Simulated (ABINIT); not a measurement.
# Beyond one shot: CsBH4 (F-43m), part 3 of 3

Wanted: G0W0 and self-consistent gaps of CsBH4 (F-43m), with the cost of the cycles.

ABINIT 10.8.3; LDA and many-body steps on it, plane waves. Known limits of the many-body steps: not at the basis limit; no spin-orbit coupling; coarse k mesh.

So far. Step 10 (evGW, cycle 1): Against G0W0 in ABINIT (2×2×2 mesh, 73 bands, screening to 106.1 eV, Godby-Needs plasmon pole), the gap moves by +0.860 eV. Step 13 (evGW, cycle 2): Against the cycle before, the gap moves by +0.056 eV.

## 15. Screening, 2×2×2 mesh, 73 bands, screening to 106.1 eV

This step: RPA screening on LDA from quasiparticle energies, plane waves, norm-conserving pseudopotentials.

File run.abi:

```
acell 3*1.0 Angstrom
rprim 
  0.000000000000 3.665985860000 3.665985860000
  3.665985860000 0.000000000000 3.665985860000
  3.665985860000 3.665985860000 0.000000000000
ntypat 3
znucl 55 5 1
natom 6
typat 1 2 3 3 3 3
xred 
  0.000000000000 0.000000000000 0.000000000000
  0.500000000000 0.500000000000 0.500000000000
  0.596621622500 0.596621622500 0.596621622500
  0.210135132500 0.596621622500 0.596621622500
  0.596621622500 0.596621622500 0.210135132500
  0.596621622500 0.210135132500 0.596621622500
pp_dirpath "pseudos"
pseudos "Cs.upf, B.upf, H.upf"
ecut 34
ngkpt 2 2 2
nshiftk 1
shiftk 0 0 0
kptopt 1
chksymbreak 0
istwfk *1
occopt 1
irdwfk 1
optdriver 3
nband 73
ecuteps 3.9
inclvkb 2
awtr 1
symchi 1
irdqps 1
gwcalctyp 10
nqptdm 2
qptdm 
  0.5000000000 0.0000000000 0.0000000000
  0.5000000000 0.5000000000 0.0000000000
indata_prefix "in"
outdata_prefix "out"
tmpdata_prefix "tmp"
```

File mrgscr.stdin:

```
2
merged
q0_SCR
out_SCR
1
```

Run with:

```bash
$ OMP_NUM_THREADS=1 mpirun -n 4 abinit run.abi > log; mrgscr < mrgscr.stdin
```

Numbers of over 12 decimals in the logs are rounded to 6 here.

The program printed:

```text
.Version 10.8.3 of ABINIT. v10.8.2 released Aug 2026.

 Symmetries : space group F-4 3 m (#216); Bravais cF (face-center cubic)
[... echo of the input left out ...]
== DATASET  1 ==================================================================
-   mpi_nproc: 4, omp_nthreads: 1 (-1 if OMP is not activated)

--- !DatasetInfo
iteration_state: {dtset: 1, }
dimensions: {natom: 6, nkpt: 3, mband: 73, nsppol: 1, nspinor: 1, nspden: 1, mpw: 6346, }
cutoff_energies: {ecut:  34.0, pawecutdg:  -1.0, }
[...]
q-point number  2        q = ( 0.500000, 0.500000, 0.000000) [r.l.u.]
--------------------------------------------------------------------------------
[... chi0 elements left out ...]
  Average fulfillment of the sum rule on Im[epsilon] for q-point    3 :     90.69  [%]

== END DATASET(S) ==============================================================
================================================================================

 -outvars: echo values of variables after computation  --------
           etotal      0.0000000000E+00
            nband          73
             nkpt           3
          spgroup         216
 [... the other variables as echoed above ...]

 Calculation completed.
```

Run time: 3.8 s. Hardware: 4 MPI ranks of Arm Neoverse V1, shared host; peak memory 0.49 GiB.

This step gave:

```yaml
plasma_frequency: 14.96 eV
plane_waves_in_the_screening_matrix: 259
```

This screening reads the quasiparticle levels of the cycle before.

## 16. evGW, cycle 3

This step: evGW on LDA, plane waves, norm-conserving pseudopotentials.

Changes to run.abi since step 15:

```diff
@@ -27,14 +27,20 @@
 irdwfk 1
-optdriver 3
+optdriver 4
 nband 73
-ecuteps 3.9
-inclvkb 2
-awtr 1
-symchi 1
-irdqps 1
 gwcalctyp 10
-nqptdm 2
-qptdm 
+ecutsigx 34
+symsigma 1
+nkptgw 3
+kptgw 
+  0.0000000000 0.0000000000 0.0000000000
   0.5000000000 0.0000000000 0.0000000000
   0.5000000000 0.5000000000 0.0000000000
+bdgw 
+  1 12
+  1 12
+  1 12
+ecuteps 3.9
+irdscr 1
+ppmodel 1
+irdqps 1
 indata_prefix "in"
```

Run with:

```bash
$ OMP_NUM_THREADS=1 mpirun -n 4 abinit run.abi > log
```

The program printed:

```text
.Version 10.8.3 of ABINIT. v10.8.2 released Aug 2026.

 Symmetries : space group F-4 3 m (#216); Bravais cF (face-center cubic)
[... echo of the input left out ...]
== DATASET  1 ==================================================================
-   mpi_nproc: 4, omp_nthreads: 1 (-1 if OMP is not activated)

--- !DatasetInfo
iteration_state: {dtset: 1, }
dimensions: {natom: 6, nkpt: 3, mband: 73, nsppol: 1, nspinor: 1, nspden: 1, mpw: 6346, }
cutoff_energies: {ecut:  34.0, pawecutdg:  -1.0, }
[...]
Convergence of QP corrections
 >>>>> For spin  1 <<<<<
.  kptgw no:  1; Maximum DeltaE = (  -0.005  -0.041) for band index:  1
.  kptgw no:  2; Maximum DeltaE = (   0.056  -0.006) for band index:  1
.  kptgw no:  3; Maximum DeltaE = (   0.003  -0.031) for band index:  1

== END DATASET(S) ==============================================================
================================================================================

 -outvars: echo values of variables after computation  --------
           etotal      0.0000000000E+00
            nband          73
             nkpt           3
          spgroup         216
 [... the other variables as echoed above ...]

 Calculation completed.
```

Wall time 13 s (4 MPI ranks); peak memory 0.98 GiB.

This step gave:

```
quasiparticle gap on the points computed              : 8.912 eV
gap of the density functional on the mesh             : 5.297 eV
k of the valence top                                  : 0.5, 0.5, 0
k of the conduction bottom                            : 0.5, 0.5, 0
least direct quasiparticle gap on the computed points : 8.912 eV
```

Against the cycle before, the gap moves by +0.005 eV.

## 17. Side by side

Times are wall times on 4 MPI ranks of Arm Neoverse V1, shared host, good to a factor of about two. A run's time includes the screening step that it read.

| run | mesh | bands | screening cutoff (eV) | DFT gap (eV) | gap on the mesh (eV) | direct (eV) | ε∞ used | time |
| --- | --- | --- | --- | --- | --- | --- | --- | --- |
| G0W0 | 2×2×2 | 73 | 106.1 | 5.297 | 7.991 | 7.991 | 2.35 | 11 s |
| evGW0, cycle 1 | 2×2×2 | 73 | 106.1 | 5.297 | 8.501 | 8.501 | 2.35 | 18 s |
| evGW0, cycle 2 | 2×2×2 | 73 | 106.1 | 5.297 | 8.335 | 8.335 | 2.35 | 18 s |
| evGW0, cycle 3 | 2×2×2 | 73 | 106.1 | 5.297 | 8.342 | 8.342 | 2.35 | 18 s |
| evGW, cycle 1 | 2×2×2 | 73 | 106.1 | 5.297 | 8.851 | 8.851 | 2.06 | 21 s |
| evGW, cycle 2 | 2×2×2 | 73 | 106.1 | 5.297 | 8.907 | 8.907 | 2.02 | 21 s |
| evGW, cycle 3 | 2×2×2 | 73 | 106.1 | 5.297 | 8.912 | 8.912 | 2.02 | 21 s |

## 18. Results

| Item | Value |
| --- | --- |
| G0W0 | 7.991 eV |
| evGW0, cycle 1 | 8.501 eV |
| evGW0, cycle 2 | 8.335 eV |
| evGW0, cycle 3 | 8.342 eV |
| evGW, cycle 1 | 8.851 eV |
| evGW, cycle 2 | 8.907 eV |
| evGW, cycle 3 | 8.912 eV |
| known limits | not at the basis limit; no spin-orbit coupling; coarse k mesh |

What this shows: Only the bands that the input lists are updated; the others, empty or deep, keep the functional's energies or take a rigid shift. The evGW loop starts from the last levels of evGW0, so its cycles and time come on top of those. evGW0 ends at 8.34 eV, +0.35 eV from G0W0, after 3 cycles that took 39 s beside the first screening; the last moved the gap by 0.007 eV. evGW ends at 8.91 eV, +0.92 eV from G0W0, after 3 cycles that took 64 s beside the first screening; the last moved the gap by 0.005 eV. The first cycle of evGW0 takes the full correction, without the factor Z, so it overshoots the one-shot value. Bands and cutoff are finite, so the gap is not at the basis limit. The miss can reach some tenths of an eV and take either sign; the mesh is an error of its own. In the G0W0 runs levels were corrected at 2 k points alone, so a gap called «on the mesh» is the least over those, and an edge elsewhere would be missed. The 2×2×2 mesh is coarse for this cell, which bears on the long-range parts of exchange and screening. In the updated screening the q = 0 part is built from Kohn-Sham bands under a rigid shift, the other q from the quasiparticle levels. The many-body steps are scalar-relativistic: spin-orbit coupling is not in them.

[Paths, hosts, dates, memory and timing lines, banners, echoed tables and standing remarks are left out of the program output.]

[Logs are printed without paths, hosts, clocks, repeated set-up lines and the standing remarks that a program may print on its own settings, such as how far it seeks lower states.]

[Runs of the session that timed out or met a known fault of the program may be left out.]

[Hosts, paths, dates, database ids (printed as entryN), source tags and the programs' standing remarks are cut or masked in the printed files.]

[G0W0 gaps are taken among the corrected bands and points alone; a level outside them can change the order at an edge.]

[Where the unnamed code stands beside ABINIT at settings called matched, ABINIT's density can come from a denser mesh and the files from another edition; pairs whose starting gaps differed by over 0.03 eV were left out, so agreement reads better than it is.]
